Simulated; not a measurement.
## VAu4: which magnetic order is lowest

Wanted: the moments of VAu4 and the energy of each order that was tried.

Method: PBE; plane-wave spin-polarised DFT, collinear, default PAW files, self-consistent single point.

Report form: the programs' logs are mostly left out.

In doubt: couplings from runs with rigid moments are approximate, which bears on exchange couplings and what follows from them.

**1. The structure**

Symmetry: I4/m, No. 87, tetragonal system. Conventional cell: a = 6.491 Å, b = 6.491 Å, c = 4.030 Å, α = 90.00°, β = 90.00°, γ = 90.00°. V has 12 Au at 2.86 to 2.90 Å nearest. Nearest to Au lie 9 Au at 2.83 to 2.98 Å and 3 V at 2.86 to 2.90 Å. Farther neighbours are not listed.

**2. Start 1: ferro +**

The density is converged from the given moments; the state reached depends on that start.

All moments start parallel, the simplest order.

input.yaml

```yaml
crystal:
  lattice:
    - [-3.2455251747, 3.2455251747, 2.01502802]
    - [3.2455251747, -3.2455251747, 2.01502802]
    - [3.2455251747, 3.2455251747, -2.01502802]
  atoms:
    - { symbol: V, position: [0.0, 0.0, 0.0], spin: 1.5 }
    - { symbol: Au, position: [0.60341642, 0.20474355, 0.80815997] }
    - { symbol: Au, position: [0.39658358, 0.79525645, 0.19184003] }
    - { symbol: Au, position: [0.20474355, 0.39658358, 0.60132713] }
    - { symbol: Au, position: [0.79525645, 0.60341642, 0.39867287] }
magnetization:
  spin_polarized: true
kpoints:
  mp_grid: { grid: [14, 14, 14] }
hamiltonian:
  xc: pbe
scf:
  occupations: { method: fermi_dirac, width: 0.1 }
  lower_state_search: "off"
checkpoint:
  write: ground.run
  compress: false
  write_wavefunctions: false
  write_every: 100000
```

The run is started by

```bash
$ dft run input.yaml --threads 4 --pin off --max-ram 8192MiB --backend cpu --events-out ev --progress --plain --runs-dir out
```

It took 87 s on 4 threads of Arm Neoverse V1, shared host; peak memory 2.1 GiB; 5.5 min of CPU time.

Site moment by atom:

```csv
atom,site moment (μB)
V1,1.87
Au2,0.00
Au3,0.00
Au4,0.00
Au5,0.00
```

The run ends ferromagnetic, with moments up to 1.87 μB.

**3. Run 2 (antiferro q=(0,1/2,0) +−)**

Wavevectors q are in fractions of the reciprocal vectors of the first cell as typed.

Opposed moments come next; the k mesh has the same density, so that energies compare.

The cell is doubled to 10 atoms to hold this order.

input.yaml, the sections that differ from step 2:

```yaml
crystal:
  lattice:
    - [-3.2455251747, 3.2455251747, 2.01502802]
    - [6.4910503494, -6.4910503494, 4.03005604]
    - [3.2455251747, 3.2455251747, -2.01502802]
  atoms:
    - { symbol: V, position: [0.0, 0.0, 0.0], spin: 1.5 }
    - { symbol: V, position: [0.0, 0.5, 0.0], spin: -1.5 }
    - { symbol: Au, position: [0.60341642, 0.102371775, 0.80815997] }
    - { symbol: Au, position: [0.60341642, 0.602371775, 0.80815997] }
    - { symbol: Au, position: [0.39658358, 0.397628225, 0.19184003] }
    - { symbol: Au, position: [0.39658358, 0.897628225, 0.19184003] }
    - { symbol: Au, position: [0.20474355, 0.19829179, 0.60132713] }
    - { symbol: Au, position: [0.20474355, 0.69829179, 0.60132713] }
    - { symbol: Au, position: [0.79525645, 0.30170821, 0.39867287] }
    - { symbol: Au, position: [0.79525645, 0.80170821, 0.39867287] }
kpoints:
  mp_grid: { grid: [14, 7, 14] }
# magnetization, hamiltonian, scf, checkpoint: as in step 2
```

It took 2.1 s on 4 threads; peak memory 0.33 GiB.

The program refused the input before any cycle.

**4. Start 3: antiferro q=(1/2,1/2,1/2) +−**

A self-consistent run from these starting moments shows which magnetic state they lead to.

The cell is doubled to 10 atoms to hold this order.

input.yaml, the sections that differ from step 3:

```yaml
crystal:
  lattice:
    - [-6.4910503494, 6.4910503494, 4.03005604]
    - [0.0, 0.0, 4.03005604]
    - [0.0, 6.4910503494, 0.0]
  atoms:
    - { symbol: V, position: [0.0, 0.0, 0.0], spin: 1.5 }
    - { symbol: V, position: [0.5, 0.0, 0.0], spin: -1.5 }
    - { symbol: Au, position: [0.79525645, 0.20474355, 0.80815997] }
    - { symbol: Au, position: [0.29525645, 0.20474355, 0.80815997] }
    - { symbol: Au, position: [0.70474355, 0.79525645, 0.19184003] }
    - { symbol: Au, position: [0.20474355, 0.79525645, 0.19184003] }
    - { symbol: Au, position: [0.60341642, 0.39658358, 0.60132713] }
    - { symbol: Au, position: [0.10341642, 0.39658358, 0.60132713] }
    - { symbol: Au, position: [0.89658358, 0.60341642, 0.39867287] }
    - { symbol: Au, position: [0.39658358, 0.60341642, 0.39867287] }
kpoints:
  mp_grid: { grid: [7, 14, 14] }
# magnetization, hamiltonian, scf, checkpoint: as in step 3
```

Elapsed: 1.9 min, on 4 threads; peak memory 3.7 GiB.

Site moment by atom:

```csv
atom,site moment (μB)
V1,2.14
V2,-2.14
Au3,-0.02
Au4,0.02
Au5,0.02
Au6,-0.02
Au7,-0.02
Au8,0.02
Au9,0.02
Au10,-0.02
```

The run ends antiferromagnetic, with moments up to 2.14 μB, 15.8 meV an atom below the first run in free energy.

**5. Order 4, typed as antiferro q=(0,0,1/2) +−**

The cell is doubled to 10 atoms to hold this order.

This run holds the same structure in another cell (a 10.025 → 5.013 Å, b 4.030 → 5.013 Å, c 6.491 → 10.025 Å, α 90.0 → 99.3°, β 49.6 → 99.3°, γ 66.3 → 132.6°).

input.yaml, the sections that differ from step 4:

```yaml
crystal:
  lattice:
    - [-3.2455251747, 3.2455251747, 2.01502802]
    - [3.2455251747, -3.2455251747, 2.01502802]
    - [6.4910503494, 6.4910503494, -4.03005604]
  atoms:
    - { symbol: V, position: [0.0, 0.0, 0.0], spin: 1.5 }
    - { symbol: V, position: [0.0, 0.0, 0.5], spin: -1.5 }
    - { symbol: Au, position: [0.60341642, 0.20474355, 0.404079985] }
    - { symbol: Au, position: [0.60341642, 0.20474355, 0.904079985] }
    - { symbol: Au, position: [0.39658358, 0.79525645, 0.095920015] }
    - { symbol: Au, position: [0.39658358, 0.79525645, 0.595920015] }
    - { symbol: Au, position: [0.20474355, 0.39658358, 0.300663565] }
    - { symbol: Au, position: [0.20474355, 0.39658358, 0.800663565] }
    - { symbol: Au, position: [0.79525645, 0.60341642, 0.199336435] }
    - { symbol: Au, position: [0.79525645, 0.60341642, 0.699336435] }
kpoints:
  mp_grid: { grid: [14, 14, 7] }
# magnetization, hamiltonian, scf, checkpoint: as in step 4
```

The job ended after 3.3 min (4 threads; peak memory 6.2 GiB).

The run ends antiferromagnetic, with moments up to 2.08 μB, 9.66 meV an atom below the first run in free energy.

**6. Energies of the orders**

Lowest of the starts tried; no proof of the ground state. Ranking, by row:

```csv
typed order,final state,order kept,energy over the lowest (meV an atom),energy (meV a magnetic atom),largest moment (μB),net moment (μB a cell),atoms
"antiferro q=(1/2,1/2,1/2) +-",antiferromagnetic,yes,0,0,2.139,0,10
"antiferro q=(0,0,1/2) +-",antiferromagnetic,yes,6.121,30.6,2.081,0,10
ferro +,ferromagnetic,yes,15.78,78.91,1.87,1.972,5
```

**7. Against a Heisenberg model**

Couplings from a run on the lowest state (rigid moments), the nearest shells, then any above a tenth of the largest J:

```csv
pair,distance (Å),mean J (meV),range within the shell (meV)
V–V,4.03,4.23,0
V–V,5.01,-2.97,0
V–V,6.49,0.479,0
V–V,7.59,-0.871,0
V–V,7.64,-0.410,0
V–V,8.06,-1.78,0
V–V,9.18,-0.104,0
V–V,10.03,0.193,0
V–V,10.35,-0.449,0
```

With E = −Σ J e·e over ordered pairs, summed pair by pair out to 11.07 Å, the orders cost (meV a magnetic atom):

```csv
typed order,self-consistent,from the couplings
"antiferro q=(1/2,1/2,1/2) +-",0.0,0.0
"antiferro q=(0,0,1/2) +-",30.6,23.7
ferro +,78.9,67.2
```

**8. Summary of results**

| Property | Result |
| --- | --- |
| lowest state found | antiferromagnetic (typed antiferro q=(1/2,1/2,1/2) +−) |
| largest site moment in that state | 2.14 μB |
| net moment a cell in that state | 0 μB |
| next state | antiferromagnetic, 30.6 meV a magnetic atom higher |

Of the runs that finished, the antiferromagnetic state from the start «antiferro q=(1/2,1/2,1/2) +−» lies lowest, with moments up to 2.14 μB, 31 meV a magnetic atom below the next, another antiferromagnetic state. The couplings rank the orders as the self-consistent runs do; the largest miss is 11.7 meV, on an order at 78.9 meV. Not in the ranking, since the run did not finish: «antiferro q=(0,1/2,0) +−».

**Limits.** Only free energies at a smearing of 0.1 eV are compared; with states at the Fermi level the differences shift at zero width. Only 3 distinct end states were reached, which is no proof of the ground state: further patterns and wavevectors are not in the ranking. The cell is a computed entry of a database, at its computed volume; whether it is the phase that this substance takes at low temperature was not checked, so the results belong to this structure alone. The program's own search for lower states was off in the run that this rests on.

[Logs and program files are shortened in this print: banners, set-up blocks, solver, clock and traceback lines can be left out without a mark of their own.]

[Logs are printed without paths, hosts, clocks, repeated set-up lines and the standing remarks that a program may print on its own settings, such as how far it seeks lower states.]

[Hosts, paths, dates, database ids (printed as entryN), source tags and the programs' standing remarks are cut or masked in the printed files.]

[Where a cell is said to come from a database of computed structures, the database is the Materials Project.]
